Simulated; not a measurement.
# Starting-point dependence of the GW gap of TlGaSe2 (I4/mcm)

One-shot GW is not self-consistent; how far does the start matter for TlGaSe2 (I4/mcm)?

Main program and level: unnamed code; G0W0 on several functionals, plane waves, PAW.

In doubt: masses and optical values from hybrid runs of this build are listed as unsure (step 4), which bears on the screening that GW takes from such a start.

## 1. Starting point

The structure is tetragonal, space group I4/mcm (No. 140). Conventional cell: a = 8.053 Å, b = 8.053 Å, c = 6.417 Å, α = 90.00°, β = 90.00°, γ = 90.00°. Nearest to Tl lie 2 Tl at 3.21 Å and 8 Se at 3.44 Å. Nearest to Ga lie 4 Se at 2.40 Å. Nearest to Se lie 2 Ga at 2.40 Å and 4 Tl at 3.44 Å. Farther neighbours and most contacts between anions are not listed.

The cell and positions come from the Crystallography Open Database and are kept as given unless a step says otherwise. Spin-orbit coupling is left out unless a step names it. The default PAW set here is soft_2. Its files were made with PBE.

## 2. G0W0 on PBE

Now the one-shot GW correction: screening in the RPA, then the self-energy of the levels asked for.

This step: G0W0 on PBE, plane waves, PAW.

Contents of input.yaml:

```yaml
crystal:
  lattice:
    - [-4.0265, 4.0265, 3.2085]
    - [4.0265, -4.0265, 3.2085]
    - [4.0265, 4.0265, -3.2085]
  atoms:
    - { symbol: Tl, position: [0.25, 0.25, 0.0] }
    - { symbol: Tl, position: [0.75, 0.75, 0.0] }
    - { symbol: Ga, position: [0.75, 0.25, 0.5] }
    - { symbol: Ga, position: [0.25, 0.75, 0.5] }
    - { symbol: Se, position: [0.657, 0.157, 0.814] }
    - { symbol: Se, position: [0.157, 0.343, 0.5] }
    - { symbol: Se, position: [0.343, 0.843, 0.186] }
    - { symbol: Se, position: [0.843, 0.657, 0.5] }
kpoints:
  mp_grid: { grid: [4, 4, 4] }
hamiltonian:
  xc: pbe
scf:
  occupations: { method: fixed }
gw:
  n_empty_bands: 956
  ecut_chi: 160.0
  qp_bands: [v2, c2]
  qp_kpoints: band_edges
  screening: { model: contour_deformation }
```

Run with:

```
dft run input.yaml --threads 3 --pin off --max-ram 64512MiB --backend cuda --events-out ev --progress --plain --runs-dir out --devices 1 --max-vram 24GiB  # rebuilt from the run's record
```

Numbers of over 12 decimals in the logs are rounded to 6 here.

What it wrote:

```text
GPUs: using 1 of 1 available (devices: 1).
Engine: dft, x86_64-unknown-linux-gnu
Pseudopotentials: kind: paw
Pseudopotential: Tl, paw, valence charge 13, recommended cutoff 420 eV (normal), Tl.paw
Pseudopotential: Ga, paw, valence charge 13, recommended cutoff 420 eV (normal), Ga.paw
Pseudopotential: Se, paw, valence charge 16, recommended cutoff 420 eV (normal), Se.paw
Functional definition: PBE
  parameter kappa = 0.804
  parameter beta = 0.066725
  exchange = pbe_x(kappa = kappa, mu = beta*pi^2/3)
  correlation = pbe_c(beta = beta)
device memory: the entry about to start is reckoned to put 4.3 GiB on a device that reports 77.8 GiB free (of which the cap on the GPU budget leaves the run 24.0 GiB)
GPU FFT provider: cuFFT
GPU libraries: cuBLAS 13.8.2, cuFFT 12.4.0, cuSOLVER 12.3.4
Crystal: 8 atoms, lattice volume = 208.074 Å³
Basis set: ecut = 420 eV, 4047 PW (Γ)
Bands: 70, of which v1, the nominal top of the filled ones, is band 58 counted from 1 (57 counted from 0)
Symmetry: 16 space group operations
Space group: I4/mcm (ITA 140), of the structure as read, at distance tolerance 5.9e-5 Å
k-points: 13 of 64
Non-local potential: Tl, projectors of the file, l = 0: 2, l = 1: 2, l = 2: 2, l = 3: 1
Non-local potential: Ga, projectors of the file, l = 0: 2, l = 1: 2, l = 2: 3, l = 3: 1
Non-local potential: Se, projectors of the file, l = 0: 2, l = 1: 2, l = 2: 3, l = 3: 1
PAW form: soft (Blöchl's): semilocal exchange-correlation on the pseudo side does not see the compensation charge
PAW one-centre angular grid: Tl, 590 points (default); XC on 64 Gauss nodes
PAW one-centre angular grid: Ga, 590 points (default); XC on 64 Gauss nodes
PAW one-centre angular grid: Se, 590 points (default); XC on 64 Gauss nodes
Initial density: superposition of atomic densities (neutral atoms: chi_scale 0, normalization atom), corrected by the library's trained network
Initial wavefunctions: pseudopotential atomic-orbital guess
GPU buffer pool allocated for 91125 grid points (all kernels)
GPU transforms: local potential and band sums: pruned to the plane-wave sphere, on 45×45×45
Functional: x = pbe(κ = 0.804, μ = 0.219515), c = pbe(β = 0.066725)
SCF iter   1: F=—  HF=-52335.017903 eV  |F-HF|=—  |Δ(HF+E_count)|=         —  Δρ=7.53e-4  dr2=7.79e-4  ethr=1.77e-3  ⟨swp⟩=5.0  Hψ=3054  notcnv=0  defer=125
preconditioner: auto → Resta (q_TF=auto, 2.475 Å⁻¹)  ε∞=3.8  [insulator: Δε(μ)=0.475 eV  Ē_g=13.418 eV  n_scr=54 (ndim 8)  ℏωp=22.4 eV  f_vac=0.020  ε∞_Penn≈3.8]
SCF iter   2: F=—  HF=-52335.017892 eV  |F-HF|=—  |Δ(HF+E_count)|=   1.06e-5  Δρ=4.40e-4  dr2=2.50e-4  ethr=6.72e-7  ⟨swp⟩=2.0  Hψ=1834  notcnv=0  defer=129
SCF iter   3: F=—  HF=-52335.018242 eV  |F-HF|=—  |Δ(HF+E_count)|=   3.49e-4  Δρ=1.90e-4  dr2=6.01e-5  ethr=2.16e-7  ⟨swp⟩=2.0  Hψ=1596  notcnv=0  defer=126
SCF iter   4: F=—  HF=-52335.018326 eV  |F-HF|=—  |Δ(HF+E_count)|=   8.46e-5  Δρ=3.76e-5  dr2=3.25e-6  ethr=5.18e-8  ⟨swp⟩=2.0  Hψ=1200  notcnv=0  defer=82
SCF iter   5: F=—  HF=-52335.018325 eV  |F-HF|=—  |Δ(HF+E_count)|=   8.34e-7  Δρ=2.02e-5  dr2=5.80e-7  ethr=2.80e-9  ⟨swp⟩=2.0  Hψ=1590  notcnv=0  defer=82
SCF iter   6: F=—  HF=-52335.018325 eV  |F-HF|=—  |Δ(HF+E_count)|=   1.55e-7  Δρ=7.56e-6  dr2=1.03e-7  ethr=5.00e-10  ⟨swp⟩=2.0  Hψ=1590  notcnv=0  defer=82
SCF iter   7: F=-52335.018325 eV  HF=-52335.018325 eV  |F-HF|=2.63e-8  |Δ(HF+E_count)|=   7.35e-8  Δρ=2.99e-6  dr2=1.86e-8  ethr=8.62e-11  ⟨swp⟩=9.2  Hψ=3643  notcnv=0
SCF 1 converged in 7 iterations: F = -52335.018325 eV  dr2 = 1.86e-8
  greatest PAW one-centre occupation: 1.000 electrons in one spin orbital (limit 2), on the Se atom at site 6 (counted from 0), in its partial waves of l = 2
device memory: the entry about to start is reckoned to put 5.4 GiB (of the 5.5 GiB reckoned in all, the device holds 0.1 GiB already) on a device that reports 73.4 GiB free (of which the cap on the GPU budget leaves the run 23.9 GiB)
NSCF: frozen V_eff on 13 k-points
the band table was solved once the SCF had ended and its energy, with any forces and stress, was formed, with the checks that follow a solve (3600 applications of the Hamiltonian). They found nothing against the state; the energy, forces and stress were not computed again (output.eigenvalues in the input reference)
device memory: the entry about to start is reckoned to put 8.6 GiB on a device that reports 73.2 GiB free (of which the cap on the GPU budget leaves the run 24.0 GiB)
NSCF: frozen V_eff on 13 k-points
G₀W₀ screening: q 1/13
[... further progress lines ...]
device memory: the entry about to start is reckoned to put 1.3 GiB on a device that reports 70.6 GiB free (of which the cap on the GPU budget leaves the run 24.0 GiB)
NSCF: frozen V_eff on 1 k-points
SCF converged after 7 iterations
Free energy (F): -52335.018325 eV
Harris-Foulkes:  -52335.018325 eV  (|F-HF|=2.63e-8)
Internal energy: -52335.018325 eV  (E = F + TS)
E sigma→0 (E₀):  -52335.018325 eV
Fermi energy:    7.606381 eV
--- Per-component energies (eV) ---
  E_band       = -1683.500343
  E_kinetic    = 1372.747929
  E_local      = -16522.720458  (includes V_loc(G=0)·N_el)
  E_nonlocal   = -895.655565
  E_hartree    = 7823.886459
  E_xc         = -1018.569433
  E_vxc        = -795.142136  (∫ρ·V_xc dr)
  E_paw        = -31950.147294  (= ΣΔE_a)
  E_vpaw       = -490.516402  (= ΣTr[D̂ρ^β])
  E_aug_tail   = -0.002532  (compensation charges beyond the density's cutoff)
  E_ewald      = -11144.557432
  E_smearing   = -0.000000  (= −TS)
  E_closure    = -0.000000  (closes the sum)
  Σ components = -52335.018325   (vs F -52335.018325, Δ=0.00e0)
--- Band table (eV; the first three rows and the last of 13) ---
  k-point 0: bands = [... 54 lower, 6.5354, 6.5537, 6.7501, 6.7501, 10.3109, 10.5690, 10.9935, 10.9935, ... 8 higher]
  k-point 1: bands = [... 54 lower, 6.0582, 6.4011, 6.8997, 7.0688, 9.6162, 9.7544, 10.3957, 11.6809, ... 8 higher]
  k-point 2: bands = [... 54 lower, 6.0133, 6.7306, 6.7912, 6.9707, 8.7999, 9.6113, 9.7044, 10.8259, ... 8 higher]
  k-point 12: bands = [... 54 lower, 6.0076, 6.0076, 6.9973, 7.6064, 8.0701, 10.4869, 10.9602, 10.9602, ... 8 higher]
--- G₀W₀: contour deformation, 8 samples at zero and on the imaginary axis and 2 off it, 64 q-points, 956 empty bands' worth ---
  eigenvalues of the whole cell's RPA ε∞ on this k-mesh (on a slab, of 1 + 4πα/V) = 8.7380, 8.7380, 9.2845; static W/v taken at q = 0 is 0.112045
  bands read: the sum over 1014 bands ends inside a degenerate multiplet in 1 slot, whose members it reads at an even weight; the widest, k=12: bands 1014 to 1015 (counted from 1) at 1/2 each
  gw.qp_kpoints: band_edges: 9 of 13 stored k-points solved, in 1 pass; an edge of the gap read off the rows below is read off those points alone
    valence top: of the k-points left out ik 10 came nearest to being solved in a further pass, in band 58 (counted from 1, as in the quasiparticle table): it holds the edge there only if its correction is more favourable than any solved in that band by at least 0.492 eV; those differ by 0.033 eV
    conduction bottom: of the k-points left out ik 10 came nearest to being solved in a further pass, in band 59 (counted from 1, as in the quasiparticle table): it holds the edge there only if its correction is more favourable than any solved in that band by at least 1.033 eV; those differ by 0.222 eV
    ik  band        ε_KS         Σx   Σc(E_QP)       V_xc       Z   E_QP_lin       E_QP  E_QP is
     1    57      6.8997   -17.6604     1.6346   -15.2629  0.7517     6.1234     6.1370  root
     1    58      7.0688   -17.8524     1.7478   -15.3562  0.7486     6.3077     6.3204  root
     1    59      9.6162    -9.8273    -3.2601   -13.0592  0.7706     9.5879     9.5879  root
     1    60      9.7544    -8.4733    -3.6507   -12.1823  0.7902     9.8127     9.8127  root
     2    57      6.7912   -16.7260     1.4307   -14.5299  0.7525     6.0114     6.0258  root
     2    58      6.9707   -17.2593     1.5909   -14.9392  0.7520     6.2299     6.2416  root
     2    59      8.7999    -9.1588    -3.0723   -12.1740  0.7844     8.7429     8.7428  root
     2    60      9.6113    -8.4309    -3.5741   -12.0615  0.7927     9.6679     9.6678  root
     4    57      6.7194   -17.3611     1.7967   -14.8158  0.7447     5.9566     5.9708  root
     4    58      7.0250   -17.3754     1.4868   -15.1350  0.7527     6.2587     6.2715  root
     4    59      9.4703    -9.5098    -3.5954   -13.2240  0.7821     9.5892     9.5890  root
     4    60      9.8325    -8.7363    -3.5781   -12.3217  0.7796     9.8398     9.8398  root
     5    57      6.7323   -17.0752     1.5527   -14.7606  0.7482     5.9555     5.9704  root
     5    58      6.7323   -17.0752     1.5527   -14.7606  0.7482     5.9555     5.9704  root
     5    59      9.9267    -8.8254    -3.7805   -12.7204  0.7803    10.0413    10.0410  root
     5    60      9.9267    -8.8254    -3.7805   -12.7204  0.7803    10.0413    10.0410  root
     7    57      6.7480   -17.0884     1.6625   -14.6780  0.7450     5.9856     6.0001  root
     7    58      6.7480   -17.0884     1.6625   -14.6780  0.7450     5.9856     6.0001  root
     7    59      9.7895    -9.0902    -3.7592   -12.9859  0.7811     9.9263     9.9260  root
     7    60      9.7895    -9.0902    -3.7592   -12.9859  0.7811     9.9263     9.9260  root
     8    57      6.7557   -17.3421     1.9944   -14.5954  0.7371     5.9875     6.0034  root
     8    58      7.4021   -17.1306     1.0807   -15.3082  0.7583     6.6494     6.6605  root
     8    59      9.7322    -9.6210    -3.7991   -13.5851  0.7770     9.8977     9.8973  root
     8    60     10.1534    -7.6441    -3.6350   -11.2966  0.7898    10.1710    10.1710  root
[...]
11    57      6.7468   -17.1276     1.8709   -14.5018  0.7404     5.9767     5.9920  root
    11    58      7.1940   -17.1600     1.3466   -15.0627  0.7541     6.4311     6.4435  root
    11    59      8.3902    -8.6386    -3.0677   -11.6616  0.7903     8.3455     8.3454  root
    11    60      9.8602    -9.3507    -3.8099   -13.3231  0.7774    10.0231    10.0227  root
    12    57      6.9973   -17.2651     1.8731   -14.6553  0.7404     6.2468     6.2607  root
    12    58      7.6064   -17.5593     1.0871   -15.7321  0.7597     6.8558     6.8663  root
    12    59      8.0701    -8.4330    -3.0568   -11.4502  0.7937     8.0306     8.0305  root
    12    60     10.4869   -10.6113    -4.1052   -14.9418  0.7640    10.7132    10.7122  root
```

Wall time 70 s (1 × NVIDIA H100 80GB HBM3 (shared by 3 runs) with 3 threads of AMD EPYC 7R13 (Zen 3), shared host); peak memory 4.5 GiB; 2 min of CPU time.

This step gave:

| Property | Result |
| --- | --- |
| bands summed | 1014 |
| RPA ε∞ on this mesh (eigenvalues) | 8.738, 8.738, 9.285 |
| plane waves in the screening matrix | 987 |
| q-points in the mesh | 64 |
| G0W0 gap on the mesh | 1.164 eV |
| k of the valence top | -0.5, -0.5, -0.5 |
| k of the conduction bottom | -0.5, -0.5, -0.5 |
| starting gap on the mesh | 0.4638 eV |
| Z at the valence top | 0.7597 |
| Z at the conduction bottom | 0.7937 |
| least direct G0W0 gap on the computed points | 1.164 eV |

The gap on the mesh goes from 0.46 eV to 1.16 eV, a correction of +0.70 eV. Between the two edge states, bare exchange in place of the xc potential would open the gap by 4.84 eV, and correlation takes back 4.14 eV.

## 3. G0W0 on r2SCAN

One-shot GW remembers its start. Another functional's orbitals and levels show by how much.

This step: G0W0 on r2SCAN, plane waves, PAW.

input.yaml: that of step 2 with these lines changed.

```diff
@@ -17,3 +17,3 @@
 hamiltonian:
-  xc: pbe
+  xc: r2scan
 scf:
```

What it wrote:

```text
GPUs: using 1 of 1 available (devices: 1).
[...]
GPU FFT provider: cuFFT
GPU libraries: cuBLAS 13.8.2, cuFFT 12.4.0, cuSOLVER 12.3.4
Crystal: 8 atoms, lattice volume = 208.074 Å³
Basis set: ecut = 500 eV, 5271 PW (Γ), exchange–correlation on 192×192×192 points (64 copies of the dense FFT grid, shifted against one another)
Bands: 70, of which v1, the nominal top of the filled ones, is band 58 counted from 1 (57 counted from 0)
Symmetry: 16 space group operations
[...]
k-points: 13 of 64
[...]
GPU buffer pool allocated for 110592 grid points (all kernels)
[...]
SCF iter   1: F=—  HF=-52415.601829 eV  |F-HF|=—  |Δ(HF+E_count)|=         —  Δρ=7.62e-3  dr2=8.37e-2  dr2_τ=2.46e-2  ethr=1.77e-3  ⟨swp⟩=5.0  Hψ=2939  notcnv=0  defer=127
[...]
SCF iter   8: F=-52415.618814 eV  HF=-52415.618814 eV  |F-HF|=7.97e-9  |Δ(HF+E_count)|=   8.12e-8  Δρ=2.21e-6  dr2=1.21e-8  dr2_τ=2.96e-10  ethr=8.62e-11  ⟨swp⟩=8.7  Hψ=3213  notcnv=0
SCF 1 converged in 8 iterations: F = -52415.618814 eV  dr2 = 1.21e-8
[...]
NSCF: frozen V_eff on 13 k-points
[...]
G₀W₀ screening: q 1/13
[... further progress lines ...]
[...]
SCF converged after 8 iterations
Free energy (F): -52415.618814 eV
[...]
Internal energy: -52415.618814 eV  (E = F + TS)
E sigma→0 (E₀):  -52415.618814 eV
Fermi energy:    7.336246 eV
[...]
--- Band table (eV; the first three rows and the last of 13) ---
  k-point 0: bands = [... 54 lower, 6.2141, 6.2390, 6.4683, 6.4683, 10.3270, 10.7513, 11.0956, 11.0956, ... 8 higher]
  k-point 1: bands = [... 54 lower, 5.7659, 6.0845, 6.6146, 6.7670, 9.6344, 9.9307, 10.4904, 11.7998, ... 8 higher]
  k-point 2: bands = [... 54 lower, 5.7071, 6.4213, 6.5209, 6.6897, 8.8343, 9.7847, 9.8218, 10.9683, ... 8 higher]
  k-point 12: bands = [... 54 lower, 5.6783, 5.6783, 6.6905, 7.3362, 8.1501, 10.5614, 11.1465, 11.1465, ... 8 higher]
[...]
1    57      6.6146   -17.7705     1.5741   -15.6470  0.7667     6.0599     6.0653  root
     1    58      6.7670   -17.9635     1.7000   -15.7457  0.7636     6.2446     6.2493  root
     1    59      9.6344    -9.5999    -3.2541   -12.9202  0.7859     9.7007     9.7006  root
     1    60      9.9307    -8.3178    -3.6384   -12.0057  0.8026     9.9803     9.9802  root
     2    57      6.5209   -16.8973     1.3832   -14.9409  0.7676     5.9416     5.9477  root
     2    58      6.6897   -17.5269     1.5901   -15.4206  0.7662     6.1691     6.1736  root
     2    59      8.8343    -8.8695    -3.1069   -11.9941  0.7984     8.8519     8.8519  root
     2    60      9.7847    -9.4076    -3.6830   -13.3204  0.7915    10.0153    10.0146  root
[...]
12    57      6.6905   -17.3630     1.8230   -15.0289  0.7558     6.1743     6.1794  root
    12    58      7.3362   -17.6616     1.0552   -16.0661  0.7741     6.7916     6.7960  root
    12    59      8.1501    -8.3075    -3.0665   -11.3663  0.8057     8.1424     8.1424  root
    12    60     10.5614   -10.4904    -4.0439   -14.8574  0.7798    10.8861    10.8844  root
```

The job ended after 75 s (1 × NVIDIA H100 80GB HBM3 (shared by 3 runs) with 3 threads; peak memory 5 GiB; 2.3 min of CPU time).

Numbers from this step:

| Property | Result |
| --- | --- |
| bands summed | 1014 |
| RPA ε∞ on this mesh (eigenvalues) | 7.176, 7.176, 7.931 |
| plane waves in the screening matrix | 987 |
| q-points in the mesh | 64 |
| G0W0 gap on the mesh | 1.346 eV |
| k of the valence top | -0.5, -0.5, -0.5 |
| k of the conduction bottom | -0.5, -0.5, -0.5 |
| starting gap on the mesh | 0.8138 eV |
| Z at the valence top | 0.7741 |
| Z at the conduction bottom | 0.8057 |
| least direct G0W0 gap on the computed points | 1.346 eV |

Against the run with 4×4×4 mesh, 956 empty bands, screening to 160 eV on PBE, the gap moves by +0.18 eV, while the start moved by +0.35 eV.

## 4. G0W0 on HSE06

This step: G0W0 on HSE06, plane waves, PAW.

input.yaml: that of step 3 with these lines changed.

```diff
@@ -17,3 +17,3 @@
 hamiltonian:
-  xc: r2scan
+  xc: hse06
 scf:
```

What it wrote:

```text
GPUs: using 1 of 1 available (devices: 1).
[...]
davidson cushion auto → on  (no smearing: the cushion is to keep the highest requested band from converging to the state above it; pin scf.eigensolver.cushion to override)
[...]
GPU FFT provider: cuFFT
GPU libraries: cuBLAS 13.8.2, cuFFT 12.4.0, cuSOLVER 12.3.4
Crystal: 8 atoms, lattice volume = 208.074 Å³
Basis set: ecut = 420 eV, 4047 PW (Γ)
[...]
2    59      8.8865    -8.6438    -3.0908   -11.7063  0.8106     8.8582     8.8582  root
     2    60      9.8745    -8.0218    -3.5191   -11.5140  0.8159     9.8477     9.8477  root
[...]
12    57      6.3897   -17.2650     1.7016   -15.2092  0.7707     6.0336     6.0355  root
    12    58      7.1688   -17.4974     0.9314   -16.0954  0.7887     6.6954     6.6981  root
    12    59      8.1544    -8.1751    -3.0401   -11.1990  0.8169     8.1383     8.1383  root
    12    60     10.9355   -10.2202    -3.9718   -14.2321  0.7933    10.9756    10.9756  root
[key lines of the parts left out:]
Free energy (F): -52349.313034 eV
Fermi energy:    7.168775 eV
```

Wall time 3.3 min (1 × NVIDIA H100 80GB HBM3 (shared by 3 runs) with 3 threads); peak memory 5.1 GiB.

Numbers from this step:

```
bands summed                                 : 1014
RPA ε∞ on this mesh (eigenvalues)            : 6.567, 6.567, 7.298
plane waves in the screening matrix          : 987
G0W0 gap on the mesh                         : 1.440 eV
k of the valence top                         : -0.5, -0.5, -0.5
k of the conduction bottom                   : -0.5, -0.5, -0.5
starting gap on the mesh                     : 0.9857 eV
least direct G0W0 gap on the computed points : 1.440 eV
```

Against the run with 4×4×4 mesh, 956 empty bands, screening to 160 eV on r2SCAN, the gap moves by +0.09 eV, while the start moved by +0.17 eV.

## 5. The starts together

All on the 4×4×4 mesh with 956 empty bands and screening to 160 eV. Times are wall times on 1 × NVIDIA H100 80GB HBM3 (shared by 3 runs) with 3 threads of AMD EPYC 7R13 (Zen 3), shared host, good to a factor of about two.

| start | starting gap (eV) | shift (eV) | G0W0 gap (eV) | RPA ε∞ (harmonic mean) | Z (valence, conduction) | time |
| --- | --- | --- | --- | --- | --- | --- |
| PBE | 0.46 | +0.70 | 1.16 | 8.91 | 0.76, 0.79 | 70 s |
| r2SCAN | 0.81 | +0.53 | 1.35 | 7.41 | 0.77, 0.81 | 75 s |
| HSE06 | 0.99 | +0.45 | 1.44 | 6.79 | 0.79, 0.82 | 3.3 min |

The parts of the quasiparticle energy at the two band edges (eV; QP = start + Σx + Σc − Vxc):

```csv
run,edge,start,Σx,Σc,Vxc,Z,QP
PBE,valence top,7.61,-17.56,1.09,-15.73,0.76,6.87
PBE,conduction bottom,8.07,-8.43,-3.06,-11.45,0.79,8.03
r2SCAN,valence top,7.34,-17.66,1.06,-16.07,0.77,6.80
r2SCAN,conduction bottom,8.15,-8.31,-3.07,-11.37,0.81,8.14
HSE06,valence top,7.17,-17.50,0.93,-16.10,0.79,6.70
HSE06,conduction bottom,8.15,-8.18,-3.04,-11.20,0.82,8.14
```

For a hybrid start, Vxc holds its share of exact exchange.

## 6. Results

```json
{
  "G0W0@PBE": "1.16 eV (start 0.46 eV)",
  "G0W0@r2SCAN": "1.35 eV (start 0.81 eV)",
  "G0W0@HSE06": "1.44 eV (start 0.99 eV)",
  "known limits": "not at the basis limit; no spin-orbit coupling"
}
```

In words: The starting gaps span 0.52 eV and the G0W0 gaps 0.28 eV. Between PBE and HSE06, 0.28 eV of the 0.52 eV survives, 53 %. The smallest correction, +0.45 eV, is on HSE06, the start nearest to reproducing itself, though another is as near within the errors. Bands and cutoff are finite, so the gap is not at the basis limit. The miss can reach some tenths of an eV and take either sign; the mesh is an error of its own. Where an edge is built on 6p states of lead, bismuth or thallium, scalar-relativistic gaps usually stand too wide, by a few tenths to over one eV. The many-body steps are scalar-relativistic: spin-orbit coupling is not in them.

[Paths, hosts, dates, memory and timing lines, banners, echoed tables and standing remarks are left out of the program output.]

[Logs are printed without paths, hosts, clocks, repeated set-up lines and the standing remarks that a program may print on its own settings, such as how far it seeks lower states.]

[Runs of the session that timed out or met a known fault of the program may be left out.]

[Cells called generated may have been cut or substituted from an entry of the Crystallography Open Database or the Materials Project.]

[Hosts, paths, dates, database ids (printed as entryN), source tags and the programs' standing remarks are cut or masked in the printed files.]
